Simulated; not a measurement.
# The substitutional impurity La_Zr in ZrO2 (P2_1/c) at charge +1, part 2 of 2

Aim: the structure, spin and electronic states of La_Zr in ZrO2 (P2_1/c) with charge +1. The model is a cell of 96 host atoms with 1 Zr taken out and 1 La put in.

Plane-wave PAW DFT, r2SCAN; relaxation and single points of a defect supercell at fixed charge in a uniform background.

So far: The starting structure; Geometry, r2SCAN.

## (3) Levels and charges at this geometry

Level of this step: plane-wave PAW DFT, r2SCAN; single point of a charged defect supercell on the structure relaxed with r2SCAN; PAW set soft_1.

Defect states can disperse in a cell of this size, so the energy is taken again at a 2×2×2 shifted mesh, on the relaxed structure. This run also reports how far each state near the gap is spread.

The sampling is now a 2×2×2 shifted mesh.

The input, qp1.point/input.yaml:

```yaml
crystal:
  checkpoint: "../qp1.relax_smeared.run"
  host: checkpoint
total_charge: 1
basis:
  ecutwfc: 500
  xc_grid: 2
hamiltonian:
  xc: r2scan
  pseudopotentials: { kind: paw, paw: { folder: soft_1 } }
kpoints:
  mp_grid: { grid: [2, 2, 2], shift: [0.5, 0.5, 0.5] }
scf:
  occupations: { method: fermi_dirac, width: 0.01 }
  max_iter: 80
output:
  forces: true
  eigenvalues: true
  charged_corrections:
    epsilon: [[5.41, 0.0, 0.17], [0.0, 5.46, 0.0], [0.17, 0.0, 5.06]]
    static_epsilon: [[24.57, 0.0, 1.56], [0.0, 22.75, 0.0], [1.56, 0.0, 17.9]]
    defect_position: [0.638072, 0.521056, 0.60488]
  eigenstates: { localisation: true }
  populations: true
  band_densities: [{ bands: [v1, v1] }, { bands: [c1, c1] }]
  write_density: true
  write_potential: true
  volumetric_format: npy
  elf: true
checkpoint:
  read: "../qp1.relax_smeared.run"
  write: "../qp1.point.run"
  compress: false
  write_wavefunctions: false
  write_every: 100000
```

Run with:

```console
> dft run input.yaml --threads 8 --pin off --max-ram 15073MiB --backend cpu --events-out ev --progress --plain --runs-dir out
```

Numbers of over 12 decimals in the logs are rounded to 6 here.

Output:

```text
[...]
crystal.checkpoint: the structure is that of <dir>, a `relax` run, at its step 10: its result, under r2scan at a charge of 1 e; 96 atoms read, 0 with a starting moment; crystal.structure_sha256 for this input is
La: projections on atomic orbitals take those of the free atom [Kr 4d10] 4f0 5s2 5p6 5d1 6s2, of charge +0.00 (hamiltonian.pseudopotentials.projection_atoms); the dataset's partial waves leave at most 1.9e-5 of an orbital's norm unspanned inside its sphere
[...]
Crystal: 96 atoms, lattice volume = 1132.759 Å³
Basis set: ecut = 500 eV, 28759 PW (Γ), exchange–correlation on 160×160×160 points (8 copies of the dense FFT grid, shifted against one another)
Bands: 479, of which v1, the nominal top of the filled ones, is band 383 counted from 1 (382 counted from 0)
Symmetry: 1 space group operations
[...]
k-points: 4 of 8 (time reversal used)
[...]
SCF iter  16: F=-172899.951068 eV  HF=-172899.951068 eV  |F-HF|=7.74e-8  |Δ(HF+E_count)|=   1.43e-8  Δρ=2.47e-6  dr2=9.01e-8  dr2_τ=1.99e-9  ethr=1.31e-11  ⟨swp⟩=10.0  Hψ=10602  notcnv=0
SCF 1 converged in 16 iterations: F = -172899.951068 eV  dr2 = 9.01e-8
[...]
SCF converged after 16 iterations
Free energy (F): -172899.951068 eV
[...]
Internal energy: -172899.933733 eV  (E = F + TS)
E sigma→0 (E₀):  -172899.942401 eV
Entropy (-TS):   -0.017335 eV (-0.181 meV/atom)
Fermi energy:    9.972838 eV
[...]
--- Forces (eV/Å), atoms counted from 1 ---
  atom   1  Zr    -0.03669220    -0.02358302     0.00904208
  atom   2  Zr     0.00137547     0.01511034     0.02624715
  [... 21 atoms left out ...]
  atom  24  O      0.02978048     0.02258689    -0.01430288
  [... 33 atoms left out ...]
  atom  58  O      0.02246413    -0.00679332    -0.00964922
  [... 9 atoms left out ...]
  atom  68  O      0.01545318     0.03629679     0.01846842
  [... 6 atoms left out ...]
  atom  75  Zr     0.02174552     0.03888115     0.00133649
  [... 1 atom left out ...]
  atom  77  O      0.01048224    -0.02091799     0.05107952
  [... 8 atoms left out ...]
  atom  86  Zr    -0.00843979    -0.00095467    -0.03765638
  [... 1 atom left out ...]
  atom  88  La    -0.04227689     0.02119385    -0.01766285
  [... 1 atom left out ...]
  atom  90  O      0.00042585    -0.02695182     0.01881037
  atom  91  O      0.00786601    -0.00485085     0.00393944
  [... 1 atom left out ...]
  atom  93  O     -0.01248841    -0.02104032     0.02785906
  [... 3 atoms left out ...]
  max |Σ_I F_I| component: 2.03e-3 eV/Å
[...]
F Makov-Payne    = n/a  (the rows are of the electrons' constant alone; dft place-levels tells what screens the charge)
[...]
--- Band table (eV) ---
[...]
[... further k-points left out ...]
--- Löwdin populations: 96 sites ---
  site symbol       q [e]
     0     Zr     10.4535
     1     Zr     10.4375
  [... 21 atoms left out ...]
    23      O      6.5691
  [... 33 atoms left out ...]
    57      O      6.6739
  [... 9 atoms left out ...]
    67      O      6.6533
  [... 6 atoms left out ...]
    74     Zr     10.4419
  [... 1 atom left out ...]
    76      O      6.6186
  [... 8 atoms left out ...]
    85     Zr     10.4229
  [... 1 atom left out ...]
    87     La     10.2381
  [... 1 atom left out ...]
    89      O      6.5944
    90      O      6.6846
  [... 1 atom left out ...]
    92      O      6.6836
  [... 3 atoms left out ...]
  spilling = 0.004025 (of n_electrons = 766.000000)
--- Band densities, each state counted as filled ---
  window                                       electrons  max residual (eV)  cut levels
  bands: [v1, v1]                               2.000000             5.2e-9           0
  bands: [c1, c1]                               2.000000             5.1e-8           0
```

Run time: 4.6 min. Hardware: 8 threads of Arm Neoverse V1, shared host; peak memory 11 GiB.

Under r2SCAN at a 2×2×2 shifted mesh the largest force component on this structure is 0.08 eV/Å.

From eigenstates.tsv, first k-point; energies on the run's zero. The participation number counts the atoms that a state is spread over, of 96; bands count from 0.

```csv
spin,band,energy (eV),occupation,participation,largest share on,share
both,377,9.668,2.00,43.7,O48,0.05
both,378,9.722,2.00,55.4,O90,0.04
both,379,9.776,2.00,27.4,O90,0.12
both,380,9.812,2.00,29.3,O71,0.08
both,381,9.897,2.00,21.1,O24,0.12
both,382,9.945,1.88,36.9,O71,0.05
both,383,9.994,0.22,36.1,O24,0.08
both,384,14.413,0.00,58.3,Zr28,0.03
both,385,14.513,0.00,58.1,Zr16,0.03
both,386,14.636,0.00,56.9,Zr4,0.04
both,387,14.711,0.00,47.5,Zr52,0.05
```

Löwdin populations of the atoms near the centre, and their excess over far atoms of the same element, which can also hold differences between inequivalent host sites (the log counts sites from 0):

```csv
atom,distance from the centre (Å),electrons,excess
La88,0.14,10.238,-
O90,2.25,6.594,-0.120
O91,2.29,6.685,-0.030
O24,2.36,6.569,-0.146
O77,2.36,6.619,-0.096
O93,2.39,6.684,-0.031
O68,2.40,6.653,-0.062
O58,2.43,6.674,-0.041
```

Electrostatic potential energy in the ab plane at fractional z = 0.605, through the centre, with atoms of Zr and O and La within 0.45 Å of it. With pseudopotentials it is smooth inside the atoms' cores, unlike the true potential.

Ten even steps from '_' (-44 eV) to '@' (17 eV), each cell a mean:
```
####--..__..++%%@@@@@@@@##==++##**::__..--##%%@@@@@@@@%%**
==%%##**++**%%@@@@@@@@%%==::--##%%##++**##%%@@@@@@@@%%==--
++@@@@@@%%@@@@@@@@%%%%%%**==++%%@@@@%%@@@@@@@@%%%%%%##==--
@@@@@@@@@@@@@@%%##++==++##%%@@@@@@@@@@@@@@@@%%##++++**##%%
@@@@@@@@@@@@@@%%++..__..++%%@@@@@@@@@@@@@@%%##--....--**%%
@@@@@@@@@@@@@@##==______==##@@@@@@@@@@@@@@%%**::____::**%%
@@@@@@@@@@@@@@%%**--::--**%%@@%%@@@@@@@@@@%%##==::::==##@@
%%%%@@@@@@@@@@@@%%######%%@@@@%%%%@@@@@@@@@@%%##****##%%@@
%%%%%%%%%%%%@@@@@@@@@@@@@@@@@@@@@@%%%%%%%%@@@@@@@@@@@@@@@@
@@%%**==--==##%%@@@@@@@@@@@@@@%%##++==++##%%@@@@@@@@@@@@@@
@@##::______==##@@@@@@@@@@@@@@##==------==##@@@@@@@@@@@@@@
%%**..______--##@@@@@@@@@@@@@@**--==##==--**%%@@@@@@@@@@@@
####==..__..++%%@@@@@@%%****%%##==--==--==##%%@@@@@@@@##**
==%%##**++**%%@@@@@@@@++----**%%##++==++##%%@@@@@@@@%%==::
++@@@@@@%%@@@@@@@@%%%%**====%%@@@@%%%%%%%%@@@@@@%%%%%%==--
@@@@@@@@@@@@@@@@%%**++**##%%@@@@@@@@@@@@@@@@%%##++++**##%%
@@@@@@@@@@@@@@%%++::..::++%%@@@@@@@@@@@@@@@@##==....::**%%
@@@@@@@@@@@@@@##==______==##@@@@@@@@@@@@@@%%##--____..++%%
@@@@@@@@@@@@@@%%++::..::++%%@@@@@@@@@@@@@@@@##++::..--**%%
%%%%@@@@@@@@@@%%%%##**##%%@@%%##%%@@@@@@@@@@%%%%##**##%%@@
%%%%%%%%%%%%@@@@@@@@@@@@@@@@@@%%%%%%%%%%%%@@@@@@@@@@@@@@@@
@@%%**==--++##%%@@@@@@@@@@@@@@@@##++----**%%@@@@@@@@@@@@@@
@@**::____..==%%@@@@@@@@@@@@@@%%++..____::**%%@@@@@@@@@@@@
%%**..______--##@@@@@@@@@@@@@@%%==______..++%%@@@@@@@@@@@@
```
Columns run along a (10.3 Å; values clipped at the 3rd and 97th percentile), rows up along b (10.5 Å). Atoms in or near the plane, at fractional coordinates: Zr at (0.36, 0.26), Zr at (0.14, 0.02), O at (0.43, 0.42), Zr at (0.36, 0.77), Zr at (0.14, 0.52), O at (0.46, 0.93), Zr at (0.87, 0.27), Zr at (0.64, 0.02), O at (0.97, 0.42), Zr at (0.86, 0.77), La at (0.63, 0.51), O at (0.97, 0.91).

Valence density in the ab plane at fractional z = 0.605, through the centre, with atoms of Zr and O and La within 0.45 Å of it. It is the smooth field of the valence electrons, not physical close to the nuclei.

Ten even steps from '_' (0.0 e/Å³) to '@' (5.8 e/Å³), each cell a mean:
```
....::++++==..__________::==--....--++++::____________..::
==..__....____________..++@@##::____....____________..++%%
--..__________________..--++==..____________________..==**
..________________..........____________________..........
________________..==++==..____________________::====::____
________________..++**++::____________________--****--..__
__________________::--::..__......____________..----::____
....________________________......________________________
....______________________________________________________
____..::::..______________________......__________________
____--****++::__________________..::::::::________________
__..--******::__________________::::--::::..______________
::..::==++==..________..----......::::::::____________::--
++..____..____________--####::____......____________..++@@
--..__________________::++==..______________________..==**
____________________........____________________..........
________________..--==--..____________________::====--..__
________________::++**++::____________________::++**==..__
________________..--==--..____..______________..--==::____
....________________..______..::..________________________
....__________________________....________________________
____..::::..______________________..::::..________________
____--****++..__________________..==****--________________
__..==##****::__________________::****##==..______________
```
Columns run along a (10.3 Å), rows up along b (10.5 Å). Atoms in or near the plane, at fractional coordinates: Zr at (0.36, 0.26), Zr at (0.14, 0.02), O at (0.43, 0.42), Zr at (0.36, 0.77), Zr at (0.14, 0.52), O at (0.46, 0.93), Zr at (0.87, 0.27), Zr at (0.64, 0.02), O at (0.97, 0.42), Zr at (0.86, 0.77), La at (0.63, 0.51), O at (0.97, 0.91).

ELF in the ab plane at fractional z = 0.605, through the centre, with atoms of Zr and O and La within 0.45 Å of it. It is the smooth field of the valence electrons, not physical close to the nuclei.

Values, 13 rows by 16 columns, each cell a mean:
```
0.63 0.45 0.61 0.33 0.05 0.14 0.71 0.72 0.66 0.42 0.60 0.33 0.06 0.10 0.62 0.76
0.74 0.20 0.05 0.10 0.12 0.18 0.47 0.71 0.64 0.13 0.04 0.11 0.13 0.15 0.47 0.74
0.18 0.05 0.03 0.05 0.36 0.74 0.65 0.18 0.19 0.10 0.03 0.06 0.33 0.73 0.63 0.24
0.60 0.46 0.08 0.05 0.25 0.60 0.52 0.37 0.75 0.60 0.11 0.04 0.26 0.63 0.56 0.29
0.73 0.47 0.14 0.13 0.32 0.24 0.07 0.40 0.58 0.37 0.23 0.11 0.27 0.23 0.08 0.48
0.20 0.52 0.64 0.48 0.16 0.15 0.06 0.07 0.29 0.68 0.66 0.59 0.15 0.15 0.04 0.12
0.42 0.61 0.57 0.61 0.05 0.19 0.62 0.62 0.42 0.59 0.37 0.78 0.16 0.06 0.41 0.64
0.76 0.27 0.24 0.12 0.06 0.33 0.77 0.76 0.43 0.50 0.59 0.28 0.08 0.10 0.64 0.71
0.47 0.11 0.04 0.08 0.16 0.42 0.46 0.46 0.22 0.03 0.03 0.08 0.16 0.42 0.44 0.50
0.26 0.18 0.03 0.03 0.42 0.76 0.71 0.19 0.41 0.32 0.06 0.03 0.30 0.75 0.76 0.22
0.75 0.59 0.11 0.11 0.23 0.36 0.26 0.46 0.79 0.66 0.15 0.10 0.22 0.34 0.28 0.40
0.48 0.37 0.42 0.21 0.34 0.29 0.05 0.25 0.45 0.38 0.44 0.22 0.37 0.35 0.07 0.29
0.17 0.66 0.49 0.63 0.08 0.07 0.21 0.38 0.21 0.66 0.49 0.64 0.10 0.10 0.11 0.25
```
Columns run along a (10.3 Å), rows up along b (10.5 Å). Atoms in or near the plane, at fractional coordinates: Zr at (0.36, 0.26), Zr at (0.14, 0.02), O at (0.43, 0.42), Zr at (0.36, 0.77), Zr at (0.14, 0.52), O at (0.46, 0.93), Zr at (0.87, 0.27), Zr at (0.64, 0.02), O at (0.97, 0.42), Zr at (0.86, 0.77), La at (0.63, 0.51), O at (0.97, 0.91).

From the caveats of place-levels on the r2SCAN run of this state at a 2×2×2 shifted mesh, each cut to its opening words:

- charge +1: it parts from the run at its places by a charge that spreads by about 4.1 Å along one vector (1.8 Å or more is wide), by its potential at epsilon [[5.41, 0, [...]
- charge +1: its displacements don't fall off away from the defect: farther atoms stand 0.023 Å off the host's places

## (4) Outcome

```yaml
charge: +1
total_moment: none, the run has no spin polarisation
energy_over_the_lowest_state_of_this_charge_uncorrected: 0.26 eV
energy_gained_in_the_first_finished_relaxation_of_this_state_as_set_up: 3.73 eV, from the randomly displaced start
largest_displacement_from_the_ideal_sites: 0.36 Å
neighbours_of_la88: O 2.25, O 2.28, O 2.32, O 2.42, O 2.43, O 2.43, O 2.44 Å
move_of_la88_off_its_site: 0.14 Å
states_at_the_filling_edge: filled in part
```

In words: At charge +1 the cell relaxes by 3.73 eV from its start (a figure that depends in part on that start) in its first finished relaxation; after the last one (r2SCAN) atoms stand up to 0.36 Å from the ideal sites. place-levels (r2SCAN) holds charge +1 at 2 μB (lowest) and 0 μB (0.25 eV over the lowest), and puts (+1/0) at -0.04 eV (with band filling) above the valence top, with a gap of 4.16 eV. Another run of this charge, with another spin or start, lies 0.26 eV lower under r2SCAN at a 2×2×2 shifted mesh, so this is not the ground state. The energy fell by 3.729 eV from the randomly displaced start; against the sites as typed, O24 ends farthest off, by 0.36 Å, once the mean shift is taken out. Under r2SCAN at a 2×2×2 shifted mesh, some levels at the filling edge are filled in part, under a smearing of 0.01 eV. Fixed occupations did not converge here, and a width of 0.01 eV did. Limits: r2SCAN makes the gap too small and tends to spread out bound carriers; spin–orbit coupling, which can matter with heavy atoms, is left out.

[Logs are printed without paths, hosts, clocks, repeated set-up lines and the standing remarks that a program may print on its own settings, such as how far it seeks lower states.]

[Hosts, paths, dates, database ids (printed as entryN), source tags and the programs' standing remarks are cut or masked in the printed files.]

[A defect's name tells the site on which it was built; relaxed atoms can leave that site.]

[For some hosts the program warned that the k-mesh of the response run may be too coarse for force constants and the static dielectric constant; such warnings are not shown here.]
